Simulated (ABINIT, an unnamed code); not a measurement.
# SrCd2P2 (P-3m1): bands and cutoff in G0W0 with ABINIT, part 2 of 2

What does each rung of G0W0 on SrCd2P2 (P-3m1) buy?

ABINIT 10.8.3; LDA and many-body steps on it, plane waves. Known limits of the many-body steps: not at the basis limit; screening runs away on this mesh; no spin-orbit coupling; coarse k mesh.

So far. Step 3 (Screening, 3×3×2 mesh, 64 bands, screening to 76.2 eV): Local fields lower ε∞ by 8 %. The value itself is an artefact of the mesh, where one narrow direct gap carries too much weight. Step 4 (64 bands, 76.2 eV): The gap on the mesh goes from 0.51 eV to 1.25 eV, a correction of +0.74 eV.

## 6. 141 bands, 141.5 eV

This step: G0W0 on LDA, plane waves, norm-conserving pseudopotentials.

run.abi reads:

```
acell 3*1.0 Angstrom
rprim 
  4.359522220972 0.000000000007 0.000000000000
  -2.179761110492 3.775456991721 0.000000000000
  0.000000000000 0.000000000000 7.311534070000
ntypat 3
znucl 38 48 15
natom 5
typat 1 2 2 3 3
xred 
  0.000000000000 0.000000000000 0.000000000000
  0.333333333333 0.666666666667 0.634871280000
  0.666666666667 0.333333333333 0.365128720000
  0.666666666667 0.333333333333 0.745674790000
  0.333333333333 0.666666666667 0.254325210000
pp_dirpath "pseudos"
pseudos "Sr.upf, Cd.upf, P.upf"
ecut 47
ngkpt 3 3 2
nshiftk 1
shiftk 0 0 0
kptopt 1
chksymbreak 0
istwfk *1
occopt 1
irdwfk 1
optdriver 4
nband 141
gwcalctyp 0
ecutsigx 47
symsigma 1
nkptgw 1
kptgw 
  0.0000000000 0.0000000000 0.0000000000
bdgw 
  29 32
ecuteps 5.2
irdscr 1
ppmodel 1
indata_prefix "in"
outdata_prefix "out"
tmpdata_prefix "tmp"
```

Command:

```console
$ OMP_NUM_THREADS=1 mpirun -n 8 abinit run.abi > log
```

Numbers of over 12 decimals in the logs are rounded to 6 here.

The program printed:

```text
.Version 10.8.3 of ABINIT. v10.8.2 released Aug 2026.

 Symmetries : space group P-3 m 1 (#164); Bravais hP (primitive hexag.)
[... echo of the input left out ...]
== DATASET  1 ==================================================================
-   mpi_nproc: 8, omp_nthreads: 1 (-1 if OMP is not activated)

--- !DatasetInfo
iteration_state: {dtset: 1, }
dimensions: {natom: 5, nkpt: 6, mband: 141, nsppol: 1, nspinor: 1, nspden: 1, mpw: 12546, }
cutoff_energies: {ecut:  47.0, pawecutdg:  -1.0, }
electrons: {nelect:   6.00000000E+01, charge:   0.00000000E+00, occopt:   1.00000000E+00, tsmear:   1.00000000E-02, }

 SIGMA: Calculation of the GW corrections

 Based on a program developped by R.W. Godby, V. Olevano, G. Onida, and L. Reining.
 Incorporated in ABINIT by V. Olevano, G.-M. Rignanese, and M. Torrent.
.Using double precision arithmetic ; gwpc =  8

[... cell and pseudopotentials left out ...]
--------------------------------------------------------------------------------

 ==== K-mesh for the wavefunctions ====
 Number of points in the irreducible wedge :     6
[... list of points left out ...]
 Together with 12 symmetry operations and time-reversal symmetry
 yields    18 points in the full Brillouin Zone.

 ==== Q-mesh for screening function ====
 Number of points in the irreducible wedge :     6
[... list of points left out ...]
 Together with 12 symmetry operations and time-reversal symmetry
 yields    18 points in the full Brillouin Zone.

 vcoul_init : cutoff-mode = AUXILIARY_FUNCTION
 q-points for optical limit:   1
     1)      0.000010    0.000020    0.000030
 setmesh: FFT mesh size selected  =    45x   45x   90
          total number of points  =       182250

 Number of electrons calculated from density =   60.0000; Expected =   60.0000
[...]
number of k-points in IBZ                           6
 number of q-points in IBZ                           6
 number of symmetry operations                      12
 number of k-points in BZ                           18
 number of q-points in BZ                           18
 number of frequencies for dSigma/dE                 9
 frequency step for dSigma/dE [eV]                0.25
 number of omega for Sigma on real axis              0
 max omega for Sigma on real axis  [eV]           0.00
 zcut for avoiding poles [eV]                     0.10

 EPSILON^-1 parameters (SCR file):
 dimension of the eps^-1 matrix on file            465
 dimension of the eps^-1 matrix used               465
 number of plane-waves for wavefunctions         12505
 number of bands                                   141
 number of q-points in IBZ                           6
 number of frequencies                               2
 number of real frequencies                          1
 number of imag frequencies                          1

 matrix elements of self-energy operator (all in [eV])

 Perturbative Calculation

--- !SelfEnergy_ee
iteration_state: {dtset: 1, }
kpoint     : [   0.000,    0.000,    0.000, ]
spin       : 1
KS_gap     :    0.509
QP_gap     :    1.187
Delta_QP_KS:    0.678
data: !SigmaeeData |
     Band     E0 <VxcDFT>   SigX SigC(E0)      Z dSigC/dE  Sig(E)    E-E0       E
       29   6.796 -13.067 -14.871   1.562   0.778  -0.286 -13.255  -0.188   6.608
       30   6.796 -13.067 -14.871   1.562   0.778  -0.286 -13.255  -0.188   6.608
       31   7.305 -10.816  -6.518  -3.681   0.794  -0.259 -10.326   0.489   7.794
       32   7.520 -12.469  -8.044  -3.481   0.794  -0.259 -11.720   0.750   8.270

== END DATASET(S) ==============================================================
================================================================================

 -outvars: echo values of variables after computation  --------
           etotal      0.0000000000E+00
            nband         141
             nkpt           6
          spgroup         164
 [... the other variables as echoed above ...]

 Calculation completed.
```

Hardware: 8 MPI ranks of Intel Xeon at 2.60GHz (Ice Lake), shared host.

This step gave:

```yaml
g0w0_gap_on_the_points_computed: 1.186 eV
starting_gap_on_the_mesh: 0.5089 eV
k_of_the_valence_top: 0, 0, 0
k_of_the_conduction_bottom: 0, 0, 0
z_at_the_valence_top: 0.778
z_at_the_conduction_bottom: 0.794
least_direct_g0w0_gap_on_the_computed_points: 1.186 eV
```

Against G0W0 in ABINIT (3×3×2 mesh, 64 bands, screening to 76.2 eV, Godby-Needs plasmon pole), the gap moves by −0.065 eV.

## 7. Screening, 3×3×2 mesh, 303 bands, screening to 217.7 eV

This step: RPA screening on LDA, plane waves, norm-conserving pseudopotentials.

run.abi, as its differences from that of step 6:

```diff
@@ -26,15 +26,8 @@
 irdwfk 1
-optdriver 4
-nband 141
-gwcalctyp 0
-ecutsigx 47
-symsigma 1
-nkptgw 1
-kptgw 
-  0.0000000000 0.0000000000 0.0000000000
-bdgw 
-  29 32
-ecuteps 5.2
-irdscr 1
-ppmodel 1
+optdriver 3
+nband 303
+ecuteps 8
+inclvkb 2
+awtr 1
+symchi 1
 indata_prefix "in"
```

The program printed:

```text
.Version 10.8.3 of ABINIT. v10.8.2 released Aug 2026.

 Symmetries : space group P-3 m 1 (#164); Bravais hP (primitive hexag.)
[... echo of the input left out ...]
== DATASET  1 ==================================================================
-   mpi_nproc: 8, omp_nthreads: 1 (-1 if OMP is not activated)

--- !DatasetInfo
iteration_state: {dtset: 1, }
dimensions: {natom: 5, nkpt: 6, mband: 303, nsppol: 1, nspinor: 1, nspden: 1, mpw: 12546, }
cutoff_energies: {ecut:  47.0, pawecutdg:  -1.0, }
[...]
--------------------------------------------------------------------------------
[... chi0 elements left out ...]
 For q-point:  0.000010 0.000020 0.000030
  dielectric constant =  96.4041
  dielectric constant without local fields = 104.1596

  Average fulfillment of the sum rule on Im[epsilon] for q-point    1 :     75.30  [%]
[... wings left out ...]
  q-point number  2        q = ( 0.333333, 0.000000, 0.000000) [r.l.u.]
--------------------------------------------------------------------------------
[... chi0 elements left out ...]
  Average fulfillment of the sum rule on Im[epsilon] for q-point    2 :     78.39  [%]

 [... 4 further q-points ...]
```

This step gave:

```yaml
eps_infinity_with_local_fields_on_this_mesh_along_the_program_s_q_direction: 96.40
the_same_without_local_fields: 104.2
plasma_frequency: 26.22 eV
plane_waves_in_the_screening_matrix: 881
```

## 8. 303 bands, 217.7 eV

This step: G0W0 on LDA, plane waves, norm-conserving pseudopotentials.

run.abi, as its differences from that of step 7:

```diff
@@ -26,8 +26,15 @@
 irdwfk 1
-optdriver 3
+optdriver 4
 nband 303
+gwcalctyp 0
+ecutsigx 47
+symsigma 1
+nkptgw 1
+kptgw 
+  0.0000000000 0.0000000000 0.0000000000
+bdgw 
+  29 32
 ecuteps 8
-inclvkb 2
-awtr 1
-symchi 1
+irdscr 1
+ppmodel 1
 indata_prefix "in"
```

The program printed:

```text
.Version 10.8.3 of ABINIT. v10.8.2 released Aug 2026.

 Symmetries : space group P-3 m 1 (#164); Bravais hP (primitive hexag.)
[... echo of the input left out ...]
== DATASET  1 ==================================================================
-   mpi_nproc: 8, omp_nthreads: 1 (-1 if OMP is not activated)

--- !DatasetInfo
iteration_state: {dtset: 1, }
dimensions: {natom: 5, nkpt: 6, mband: 303, nsppol: 1, nspinor: 1, nspden: 1, mpw: 12546, }
cutoff_energies: {ecut:  47.0, pawecutdg:  -1.0, }
[...]
30   6.796 -13.067 -14.871   1.187   0.777  -0.287 -13.546  -0.479   6.317
       31   7.305 -10.816  -6.518  -4.009   0.793  -0.260 -10.586   0.229   7.534
       32   7.520 -12.469  -8.044  -3.835   0.793  -0.262 -12.001   0.468   7.988

== END DATASET(S) ==============================================================
================================================================================

 -outvars: echo values of variables after computation  --------
           etotal      0.0000000000E+00
            nband         303
             nkpt           6
          spgroup         164
 [... the other variables as echoed above ...]

 Calculation completed.
```

This step gave:

* G0W0 gap on the points computed: 1.217 eV
* starting gap on the mesh: 0.5089 eV
* k of the valence top: 0, 0, 0
* k of the conduction bottom: 0, 0, 0
* least direct G0W0 gap on the computed points: 1.217 eV

Against G0W0 in ABINIT (3×3×2 mesh, 141 bands, screening to 141.5 eV, Godby-Needs plasmon pole), the gap moves by +0.031 eV.

## 9. Side by side

| run | mesh | bands | screening cutoff (eV) | DFT gap (eV) | gap on the mesh (eV) | direct (eV) | ε∞ used |
| --- | --- | --- | --- | --- | --- | --- | --- |
| 64 bands, 76.2 eV | 3×3×2 | 64 | 76.2 | 0.509 | 1.251 | 1.251 | 95.75 |
| 141 bands, 141.5 eV | 3×3×2 | 141 | 141.5 | 0.509 | 1.186 | 1.186 | 96.24 |
| 303 bands, 217.7 eV | 3×3×2 | 303 | 217.7 | 0.509 | 1.217 | 1.217 | 96.40 |

## 10. Results

| Property | Result |
| --- | --- |
| 64 bands, 76.2 eV | 1.251 eV |
| 141 bands, 141.5 eV | 1.186 eV |
| 303 bands, 217.7 eV | 1.217 eV |
| known limits | not at the basis limit; screening runs away on this mesh; no spin-orbit coupling; coarse k mesh |

In words: From the first rung to the last the gap moves by −0.03 eV. The gap turns back along the series, so no limit is drawn from it. In the G0W0 runs levels were corrected at 1 k point alone, so a gap called «on the mesh» is the least over those, and an edge elsewhere would be missed. The 3×3×2 mesh is coarse for this cell, which bears on the long-range parts of exchange and screening. On this mesh the RPA ε∞ passes 90, more than nearly any semiconductor shows; a coarse mesh does this where one point with a narrow direct gap carries much weight. The screening is then too strong, and the G0W0 gap should not be taken as the material's. The many-body steps are scalar-relativistic: spin-orbit coupling is not in them.

[Paths, hosts, dates, memory and timing lines, banners, echoed tables and standing remarks are left out of the program output.]

[Logs are printed without paths, hosts, clocks, repeated set-up lines and the standing remarks that a program may print on its own settings, such as how far it seeks lower states.]

[Runs of the session that timed out or met a known fault of the program may be left out.]

[Hosts, paths, dates, database ids (printed as entryN), source tags and the programs' standing remarks are cut or masked in the printed files.]

[G0W0 gaps are taken among the corrected bands and points alone; a level outside them can change the order at an edge.]

[Where the unnamed code stands beside ABINIT at settings called matched, ABINIT's density can come from a denser mesh and the files from another edition; pairs whose starting gaps differed by over 0.03 eV were left out, so agreement reads better than it is.]
